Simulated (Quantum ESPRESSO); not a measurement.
# Magnetic state of La2PdO4 from several starts, part 2 of 2

A self-consistent run ends on one state, which hangs on the start. Several orders of La2PdO4 are started in Quantum ESPRESSO and their energies compared.

Quantum ESPRESSO 7.5; PBE with U = 2 eV on Pd d (ortho-atomic projectors); plane waves with GBRV 1.5 PBE potentials, no spin-orbit coupling.

So far: Starting point; Run 1, typed as ferro +.

## (3) Run 2 (antiferro q=(0,0,1/2) +−)

This order needs a doubled cell of 14 atoms. The wavevector q is in fractions of the reciprocal vectors of the crystal's primitive cell, as the cells of these inputs are built from it; moments change sign between cells as cos(2π q·R).

File pw.in:

```
&CONTROL
  calculation = 'scf'
  prefix = 'pwscf'
  outdir = './tmp'
  pseudo_dir = './pseudo'
  disk_io = 'nowf'
/
&SYSTEM
  ibrav = 0
  celldm(1) = 8
  nat = 14
  ntyp = 4
  ecutwfc = 40
  ecutrho = 280
  nbnd = 80
  occupations = 'smearing'
  smearing = 'fd'
  degauss = 0.00367493
  nspin = 2
  starting_magnetization(1) = 0
  starting_magnetization(2) = 0.0625
  starting_magnetization(3) = -0.0625
  starting_magnetization(4) = 0
/
&ELECTRONS
  conv_thr = 2.8d-08
  electron_maxstep = 150
  mixing_beta = 0.3
/
ATOMIC_SPECIES
La    138.9055 la_pbe_v1.uspp.F.UPF
Pd1   106.4200 pd_pbe_v1.4.uspp.F.UPF
Pd2   106.4200 pd_pbe_v1.4.uspp.F.UPF
O      15.9990 o_pbe_v1.2.uspp.F.UPF
CELL_PARAMETERS alat
  -0.4789274647098    0.4789274647098    1.4905214807986
   0.4789274647098   -0.4789274647098    1.4905214807986
   0.9578549294197    0.9578549294197   -2.9810429615972
ATOMIC_POSITIONS crystal
La      0.3510000000    0.3510000000    0.0000000000
La      0.3510000000    0.3510000000    0.5000000000
La      0.6490000000    0.6490000000    0.0000000000
La      0.6490000000    0.6490000000    0.5000000000
Pd1     0.0000000000    0.0000000000    0.0000000000
Pd2     0.0000000000    0.0000000000    0.5000000000
O       0.5000000000    0.0000000000    0.2500000000
O       0.5000000000    0.0000000000    0.7500000000
O       0.0000000000    0.5000000000    0.2500000000
O       0.0000000000    0.5000000000    0.7500000000
O       0.7500000000    0.2500000000    0.2500000000
O       0.7500000000    0.2500000000    0.7500000000
O       0.2500000000    0.7500000000    0.2500000000
O       0.2500000000    0.7500000000    0.7500000000
K_POINTS automatic
8 8 4 0 0 0
HUBBARD {ortho-atomic}
U Pd1-4d 2.0000
U Pd2-4d 2.0000
```

Command:

```bash
OMP_NUM_THREADS=1 mpirun -n 4 pw.x -nk 4 -in pw.in > pw.out
```

What it wrote:

```text
[banner, memory and clock lines left out]
Program PWSCF v.7.5 starts

     Message from routine setup:
     using ibrav=0 with symmetry is DISCOURAGED, use correct ibrav instead

     bravais-lattice index     =            0
     lattice parameter (alat)  =       8.0000  a.u.
     unit-cell volume          =    1400.3535 (a.u.)^3
     number of atoms/cell      =           14
     number of atomic types    =            4
     number of electrons       =       124.00
     number of Kohn-Sham states=           80
     kinetic-energy cutoff     =      40.0000  Ry
     charge density cutoff     =     280.0000  Ry
     scf convergence threshold =      2.8E-08
     mixing beta               =       0.3000
     number of iterations used =            8  plain     mixing
     Exchange-correlation= SLA  PW   PBE  PBE
                           (   1   4   3   4   0   0   0)
     Hubbard projectors: ortho-atomic
     Hubbard parameters of DFT+U (Dudarev formulation) in eV:
     U(Pd1-4d) =  2.0000
     U(Pd2-4d) =  2.0000

     Internal variables: lda_plus_u =T, lda_plus_u_kind = 0

     Internal variables: orbital_resolved =F, hub_pot_fix =F, apply_U = F

     celldm(1)=   8.000000  celldm(2)=   0.000000  celldm(3)=   0.000000
     celldm(4)=   0.000000  celldm(5)=   0.000000  celldm(6)=   0.000000

     crystal axes: (cart. coord. in units of alat)
               a(1) = (  -0.478927   0.478927   1.490521 )
               a(2) = (   0.478927  -0.478927   1.490521 )
               a(3) = (   0.957855   0.957855  -2.981043 )

     reciprocal axes: (cart. coord. in units 2 pi/alat)
               b(1) = ( -0.000000  1.043999  0.335453 )
               b(2) = (  1.043999 -0.000000  0.335453 )
               b(3) = (  0.522000  0.522000  0.000000 )

     PseudoPot. # 1 for La read from file:
     la_pbe_v1.uspp.F.UPF
     Pseudo is Ultrasoft + core correction, Zval = 11.0

     PseudoPot. # 2 for Pd read from file:
     pd_pbe_v1.4.uspp.F.UPF
     Pseudo is Ultrasoft + core correction, Zval = 16.0

     PseudoPot. # 3 for Pd read from file:
     pd_pbe_v1.4.uspp.F.UPF
     Pseudo is Ultrasoft + core correction, Zval = 16.0

     PseudoPot. # 4 for O  read from file:
     o_pbe_v1.2.uspp.F.UPF
     Pseudo is Ultrasoft + core correction, Zval =  6.0

     atomic species   valence    mass     pseudopotential
     La               11.00   138.90550     La( 1.00)
     Pd1              16.00   106.42000     Pd( 1.00)
     Pd2              16.00   106.42000     Pd( 1.00)
     O                 6.00    15.99900     O ( 1.00)

     Starting magnetic structure
     atomic species   magnetization
     La              0.000
     Pd1             0.062
     Pd2            -0.062
     O               0.000

      8 Sym. Ops., with inversion, found

   Cartesian axes

     site n.     atom                  positions (alat units)
         1        La     tau(   1) = (   0.0000000  -0.0000000   1.0463461  )
         2        La     tau(   2) = (   0.4789275   0.4789275  -0.4441754  )
         3        La     tau(   3) = (   0.0000000  -0.0000000   1.9346969  )
         4        La     tau(   4) = (   0.4789275   0.4789275   0.4441754  )
         5        Pd1    tau(   5) = (   0.0000000   0.0000000   0.0000000  )
         6        Pd2    tau(   6) = (   0.4789275   0.4789275  -1.4905215  )
         7        O      tau(   7) = (   0.0000000   0.4789275   0.0000000  )
         8        O      tau(   8) = (   0.4789275   0.9578549  -1.4905215  )
         9        O      tau(   9) = (   0.4789275   0.0000000   0.0000000  )
        10        O      tau(  10) = (   0.9578549   0.4789275  -1.4905215  )
        11        O      tau(  11) = (   0.0000000   0.4789275   0.7452607  )
        12        O      tau(  12) = (   0.4789275   0.9578549  -0.7452607  )
        13        O      tau(  13) = (   0.4789275   0.0000000   0.7452607  )
        14        O      tau(  14) = (   0.9578549   0.4789275  -0.7452607  )

     number of k points=    55  Fermi-Dirac smearing, width (Ry)=  0.0037
                       cart. coord. in units 2pi/alat
        k(    1) = (   0.0000000   0.0000000   0.0000000), wk =   0.0039062
        k(    2) = (   0.1304999   0.1304999   0.0000000), wk =   0.0078125
        k(    3) = (  -0.2609999  -0.2609999   0.0000000), wk =   0.0039062
        k(    4) = (   0.1304999  -0.0000000   0.0419316), wk =   0.0312500
        k(    5) = (   0.2609999   0.1304999   0.0419316), wk =   0.0312500
        [... 50 further k-points ...]

     Dense  grid:   110811 G-vectors     FFT dimensions: (  72,  72, 144)

     Smooth grid:    47815 G-vectors     FFT dimensions: (  54,  54, 108)

     Check: negative core charge=   -0.000002
     Generating pointlists ...
     new r_m :   0.2334 (alat units)  1.8668 (a.u.) for type    1
     new r_m :   0.1976 (alat units)  1.5805 (a.u.) for type    2
     new r_m :   0.1976 (alat units)  1.5805 (a.u.) for type    3
     new r_m :   0.1976 (alat units)  1.5805 (a.u.) for type    4

     Initial potential from superposition of free atoms

     starting charge     122.8717, renormalised to     124.0000

     negative rho (up, down):  2.158E-01 2.158E-01

     STARTING HUBBARD OCCUPATIONS:

     =================== HUBBARD OCCUPATIONS ===================
     ------------------------ ATOM    5 ------------------------
     Tr[ns(  5)] (up, down, total) =   5.00000  4.50000  9.50000
     Atomic magnetic moment for atom   5 =   0.50000
     [... lines left out ...]
     ------------------------ ATOM    6 ------------------------
     Tr[ns(  6)] (up, down, total) =   4.50000  5.00000  9.50000
     Atomic magnetic moment for atom   6 =  -0.50000
     [... lines left out ...]
     Number of occupied Hubbard levels =   19.0000

     Atomic wfc used for Hubbard projectors are orthogonalized

     Starting wfcs are  136 randomized atomic wfcs

     Self-consistent Calculation

     iteration #  1     ecut=    40.00 Ry     beta= 0.30
     Davidson diagonalization with overlap
     ethr =  1.00E-02,  avg # of iterations =  2.0

     =================== HUBBARD OCCUPATIONS ===================
     ------------------------ ATOM    5 ------------------------
     Tr[ns(  5)] (up, down, total) =   3.64563  3.34473  6.99037
     Atomic magnetic moment for atom   5 =   0.30090
     [... lines left out ...]
     ------------------------ ATOM    6 ------------------------
     Tr[ns(  6)] (up, down, total) =   3.34517  3.64566  6.99083
     Atomic magnetic moment for atom   6 =  -0.30049
     [... lines left out ...]
     Number of occupied Hubbard levels =   13.9812

     negative rho (up, down):  2.042E-01 2.042E-01

     total energy              =   -1064.72515682 Ry
     estimated scf accuracy    <       9.85967105 Ry

     total magnetization       =     0.00 Bohr mag/cell
     absolute magnetization    =     0.78 Bohr mag/cell

     iteration #  2     ecut=    40.00 Ry     beta= 0.30
     Davidson diagonalization with overlap
     ethr =  7.95E-03,  avg # of iterations =  3.7

     negative rho (up, down):  2.020E-01 2.020E-01

     total energy              =   -1066.78487118 Ry
     estimated scf accuracy    <       3.02950760 Ry

     total magnetization       =     0.01 Bohr mag/cell
     absolute magnetization    =     0.53 Bohr mag/cell

     [... further iterations left out ...]

     iteration # 16     ecut=    40.00 Ry     beta= 0.30
     Davidson diagonalization with overlap
     ethr =  9.44E-11,  avg # of iterations =  4.9

     negative rho (up, down):  1.782E-01 1.782E-01

     total energy              =   -1067.41761897 Ry
     estimated scf accuracy    <       0.00000033 Ry

     total magnetization       =     0.00 Bohr mag/cell
     absolute magnetization    =     0.00 Bohr mag/cell

     iteration # 17     ecut=    40.00 Ry     beta= 0.30
     Davidson diagonalization with overlap
     ethr =  9.44E-11,  avg # of iterations =  4.0

     negative rho (up, down):  1.782E-01 1.782E-01

     Magnetic moment per site  (integrated on atomic sphere of radius R)
     atom   1 (R=0.233)  charge=  6.2903  magn= -0.0000
     atom   2 (R=0.233)  charge=  6.2903  magn= -0.0000
     atom   3 (R=0.233)  charge=  6.2903  magn= -0.0000
     atom   4 (R=0.233)  charge=  6.2903  magn= -0.0000
     atom   5 (R=0.198)  charge= 12.0875  magn=  0.0001
     atom   6 (R=0.198)  charge= 12.0875  magn=  0.0000
     atom   7 (R=0.198)  charge=  5.5146  magn=  0.0000
     atom   8 (R=0.198)  charge=  5.5146  magn=  0.0000
     atom   9 (R=0.198)  charge=  5.5146  magn=  0.0000
     atom  10 (R=0.198)  charge=  5.5146  magn=  0.0000
     atom  11 (R=0.198)  charge=  5.5539  magn=  0.0000
     atom  12 (R=0.198)  charge=  5.5539  magn=  0.0000
     atom  13 (R=0.198)  charge=  5.5539  magn=  0.0000
     atom  14 (R=0.198)  charge=  5.5539  magn=  0.0000

     End of self-consistent calculation

     =================== HUBBARD OCCUPATIONS ===================
     ------------------------ ATOM    5 ------------------------
     Tr[ns(  5)] (up, down, total) =   4.37509  4.37494  8.75002
     Atomic magnetic moment for atom   5 =   0.00015
     [... lines left out ...]
     ------------------------ ATOM    6 ------------------------
     Tr[ns(  6)] (up, down, total) =   4.37502  4.37499  8.75002
     Atomic magnetic moment for atom   6 =   0.00003
     [... lines left out ...]
     Number of occupied Hubbard levels =   17.5000

     Number of k-points >= 100: set verbosity='high' to print the bands.

     the Fermi energy is    11.1743 ev

!    total energy              =   -1067.41761903 Ry
     estimated scf accuracy    <       0.00000001 Ry
     smearing contrib. (-TS)   =      -0.00302029 Ry
     internal energy E=F+TS    =   -1067.41459875 Ry

     The total energy is F=E-TS. E is the sum of the following terms:
     one-electron contribution =    -259.17142257 Ry
     hartree contribution      =     214.77003434 Ry
     xc contribution           =    -318.96962414 Ry
     ewald contribution        =    -704.15358972 Ry
     Hubbard energy            =       0.11000333 Ry

     total magnetization       =     0.00 Bohr mag/cell
     absolute magnetization    =     0.00 Bohr mag/cell

     convergence has been achieved in  17 iterations
```

The job ended after 25 min (4 MPI ranks of Arm Neoverse V1, shared host; peak memory 2.6 GiB; 1.6 h of CPU time).

Spin moment in the atom's sphere by atom:

```tsv
atom	spin moment in the atom's sphere (μB)
La1	0.0000
La2	0.0000
La3	0.0000
La4	0.0000
Pd5	0.0001
Pd6	0.0000
O7	0.0000
O8	0.0000
O9	0.0000
O10	0.0000
O11	0.0000
O12	0.0000
O13	0.0000
O14	0.0000
```

This step gave:

| Item | Value |
| --- | --- |
| smearing term TS | 0.04109 eV |
| magnetization | 0 μB |
| absolute magnetization | 0 μB |
| final state | non-magnetic |

## (4) Start 3: antiferro q=(0,1/2,0) +−

This order needs a doubled cell of 14 atoms.

File pw.in:

```
&CONTROL
  calculation = 'scf'
  prefix = 'pwscf'
  outdir = './tmp'
  pseudo_dir = './pseudo'
  disk_io = 'nowf'
/
&SYSTEM
  ibrav = 0
  celldm(1) = 8
  nat = 14
  ntyp = 4
  ecutwfc = 40
  ecutrho = 280
  nbnd = 80
  occupations = 'smearing'
  smearing = 'fd'
  degauss = 0.00367493
  nspin = 2
  starting_magnetization(1) = 0
  starting_magnetization(2) = 0.0625
  starting_magnetization(3) = -0.0625
  starting_magnetization(4) = 0
/
&ELECTRONS
  conv_thr = 2.8d-08
  electron_maxstep = 150
  mixing_beta = 0.3
/
ATOMIC_SPECIES
La    138.9055 la_pbe_v1.uspp.F.UPF
Pd1   106.4200 pd_pbe_v1.4.uspp.F.UPF
Pd2   106.4200 pd_pbe_v1.4.uspp.F.UPF
O      15.9990 o_pbe_v1.2.uspp.F.UPF
CELL_PARAMETERS alat
  -0.4789274647098    0.4789274647098    1.4905214807986
   0.9578549294197   -0.9578549294197    2.9810429615972
   0.4789274647098    0.4789274647098   -1.4905214807986
ATOMIC_POSITIONS crystal
La      0.3510000000    0.1755000000    0.0000000000
La      0.3510000000    0.6755000000    0.0000000000
La      0.6490000000    0.3245000000    0.0000000000
La      0.6490000000    0.8245000000    0.0000000000
Pd1     0.0000000000    0.0000000000    0.0000000000
Pd2     0.0000000000    0.5000000000    0.0000000000
O       0.5000000000    0.0000000000    0.5000000000
O       0.5000000000    0.5000000000    0.5000000000
O       0.0000000000    0.2500000000    0.5000000000
O       0.0000000000    0.7500000000    0.5000000000
O       0.7500000000    0.1250000000    0.5000000000
O       0.7500000000    0.6250000000    0.5000000000
O       0.2500000000    0.3750000000    0.5000000000
O       0.2500000000    0.8750000000    0.5000000000
K_POINTS automatic
8 4 8 0 0 0
HUBBARD {ortho-atomic}
U Pd1-4d 2.0000
U Pd2-4d 2.0000
```

What it wrote:

```text
     [... lines left out ...]
Program PWSCF v.7.5 starts
     [... lines left out ...]
     number of atoms/cell      =           14
     [... lines left out ...]
     number of electrons       =       124.00
     number of Kohn-Sham states=           80
     kinetic-energy cutoff     =      40.0000  Ry
     charge density cutoff     =     280.0000  Ry
     scf convergence threshold =      2.8E-08
     [... lines left out ...]
      4 Sym. Ops., with inversion, found
     [... lines left out ...]
     number of k points=    78  Fermi-Dirac smearing, width (Ry)=  0.0037
     [... lines left out ...]
     iteration # 20     ecut=    40.00 Ry     beta= 0.30
     [... lines left out ...]
     Magnetic moment per site  (integrated on atomic sphere of radius R)
     atom   1 (R=0.233)  charge=  6.2903  magn=  0.0000
     atom   2 (R=0.233)  charge=  6.2903  magn= -0.0000
     atom   3 (R=0.233)  charge=  6.2903  magn= -0.0000
     atom   4 (R=0.233)  charge=  6.2903  magn=  0.0000
     atom   5 (R=0.198)  charge= 12.0875  magn=  0.0002
     atom   6 (R=0.198)  charge= 12.0875  magn= -0.0002
     atom   7 (R=0.198)  charge=  5.5146  magn=  0.0004
     atom   8 (R=0.198)  charge=  5.5146  magn= -0.0004
     atom   9 (R=0.198)  charge=  5.5146  magn=  0.0000
     atom  10 (R=0.198)  charge=  5.5146  magn=  0.0000
     atom  11 (R=0.198)  charge=  5.5539  magn= -0.0000
     atom  12 (R=0.198)  charge=  5.5539  magn=  0.0000
     atom  13 (R=0.198)  charge=  5.5539  magn=  0.0000
     atom  14 (R=0.198)  charge=  5.5539  magn= -0.0000
     [... lines left out ...]
     Tr[ns(  5)] (up, down, total) =   4.37511  4.37491  8.75002
     [... lines left out ...]
     Tr[ns(  6)] (up, down, total) =   4.37492  4.37509  8.75001
     [... lines left out ...]
     the Fermi energy is    11.1743 ev
!    total energy              =   -1067.41761902 Ry
     estimated scf accuracy    <       0.00000001 Ry
     smearing contrib. (-TS)   =      -0.00302001 Ry
     [... lines left out ...]
     total magnetization       =     0.00 Bohr mag/cell
     absolute magnetization    =     0.00 Bohr mag/cell
     convergence has been achieved in  20 iterations
```

It took 40 min on 4 MPI ranks; peak memory 3 GiB; 2.7 h of CPU time.

Spin moment in the atom's sphere by atom:

```tsv
atom	spin moment in the atom's sphere (μB)
La1	0.0000
La2	0.0000
La3	0.0000
La4	0.0000
Pd5	0.0002
Pd6	-0.0002
O7	0.0004
O8	-0.0004
O9	0.0000
O10	0.0000
O11	0.0000
O12	0.0000
O13	0.0000
O14	0.0000
```

Numbers from this step:

| Item | Value |
| --- | --- |
| smearing term TS | 0.04109 eV |
| magnetization | 0 μB |
| absolute magnetization | 0 μB |
| final state | non-magnetic |

## (5) Start 4: no spin polarisation

File pw.in:

```
&CONTROL
  calculation = 'scf'
  prefix = 'pwscf'
  outdir = './tmp'
  pseudo_dir = './pseudo'
  disk_io = 'nowf'
/
&SYSTEM
  ibrav = 0
  celldm(1) = 8
  nat = 7
  ntyp = 3
  ecutwfc = 40
  ecutrho = 280
  nbnd = 42
  occupations = 'smearing'
  smearing = 'fd'
  degauss = 0.00367493
/
&ELECTRONS
  conv_thr = 1.4d-08
  electron_maxstep = 150
  mixing_beta = 0.3
/
ATOMIC_SPECIES
La    138.9055 la_pbe_v1.uspp.F.UPF
Pd    106.4200 pd_pbe_v1.4.uspp.F.UPF
O      15.9990 o_pbe_v1.2.uspp.F.UPF
CELL_PARAMETERS alat
  -0.4789274647098    0.4789274647098    1.4905214807986
   0.4789274647098   -0.4789274647098    1.4905214807986
   0.4789274647098    0.4789274647098   -1.4905214807986
ATOMIC_POSITIONS crystal
La      0.3510000000    0.3510000000    0.0000000000
La      0.6490000000    0.6490000000    0.0000000000
Pd      0.0000000000    0.0000000000    0.0000000000
O       0.5000000000    0.0000000000    0.5000000000
O       0.0000000000    0.5000000000    0.5000000000
O       0.7500000000    0.2500000000    0.5000000000
O       0.2500000000    0.7500000000    0.5000000000
K_POINTS automatic
8 8 8 0 0 0
HUBBARD {ortho-atomic}
U Pd-4d 2.0000
```

What it wrote:

```text
     [... lines left out ...]
Program PWSCF v.7.5 starts
     [... lines left out ...]
     number of atoms/cell      =            7
     [... lines left out ...]
     number of electrons       =        62.00
     number of Kohn-Sham states=           42
     kinetic-energy cutoff     =      40.0000  Ry
     charge density cutoff     =     280.0000  Ry
     scf convergence threshold =      1.4E-08
     [... lines left out ...]
     16 Sym. Ops., with inversion, found
     [... lines left out ...]
     number of k points=    59  Fermi-Dirac smearing, width (Ry)=  0.0037
     [... lines left out ...]
     iteration # 16     ecut=    40.00 Ry     beta= 0.30
     [... lines left out ...]
[key lines of the parts left out:]
total energy              =    -533.70881894 Ry
```

The job ended after 2.8 min (4 MPI ranks; peak memory 0.96 GiB).

Residual by cycle:

cycle, log10 residual and a bar from the least value:
```
        1        1.8 ##############################
        2        1.3 ############################
        4       -0.1 #######################
        5       -0.5 #####################
        6       -1.3 ###################
        7       -2.2 ###############
        9       -3.0 ############
       10       -4.1 ########
       11       -4.5 #######
       12       -4.6 #######
       14       -5.6 ###
       15       -6.4
```

The run was cut off at its time limit.

After 15 cycles the residual stands at 4.1e-7.

## (6) Energies of the orders

An order is kept where moments of 0.15 μB or more survive with the typed signs; meshes match where a doubled cell samples the same k points as the first cell.

Orders:

```tsv
start	final state	typed order kept	energy over the lowest (meV a seeded atom)	largest site moment (μB)	net moment (μB a cell of the first run)	mesh matched	CPU time (s)
ferro +	non-magnetic	no	0	0	8.42e-4	yes	1673
antiferro q=(0,0,1/2) +-	non-magnetic	no	0	0	0	yes	5934
antiferro q=(0,1/2,0) +-	non-magnetic	no	0	0	0	yes	9588
```

## (7) Occupations of the corrected shells in the lowest state

Occupations of the Hubbard shells:

```tsv
block	type	shell	spin	electrons	occupation numbers
5	Pd1	4d	up	4.375	0.506 0.928 0.977 0.977 0.987
5	Pd1	4d	down	4.375	0.506 0.928 0.977 0.977 0.987
6	Pd2	4d	up	4.375	0.506 0.928 0.977 0.977 0.987
6	Pd2	4d	down	4.375	0.506 0.928 0.977 0.977 0.987
```

## (8) Summary of results

```json
{
  "lowest state found": "non-magnetic (from ferro +, antiferro q=(0,0,1/2) +- and antiferro q=(0,1/2,0) +-)",
  "largest site moment": "0 μB"
}
```

In words: The lowest state carries no moment, and no start kept one. Only these 3 starts were compared; other wavevectors, canted and longer-period orders were not. 1 further start did not converge.

[Logs and program files are shortened in this print: banners, set-up blocks, solver, clock and traceback lines can be left out without a mark of their own.]

[Logs are printed without paths, hosts, clocks, repeated set-up lines and the standing remarks that a program may print on its own settings, such as how far it seeks lower states.]

[Hosts, paths, dates, database ids (printed as entryN), source tags and the programs' standing remarks are cut or masked in the printed files.]

[Where a cell is said to come from a database of computed structures, the database is the Materials Project.]
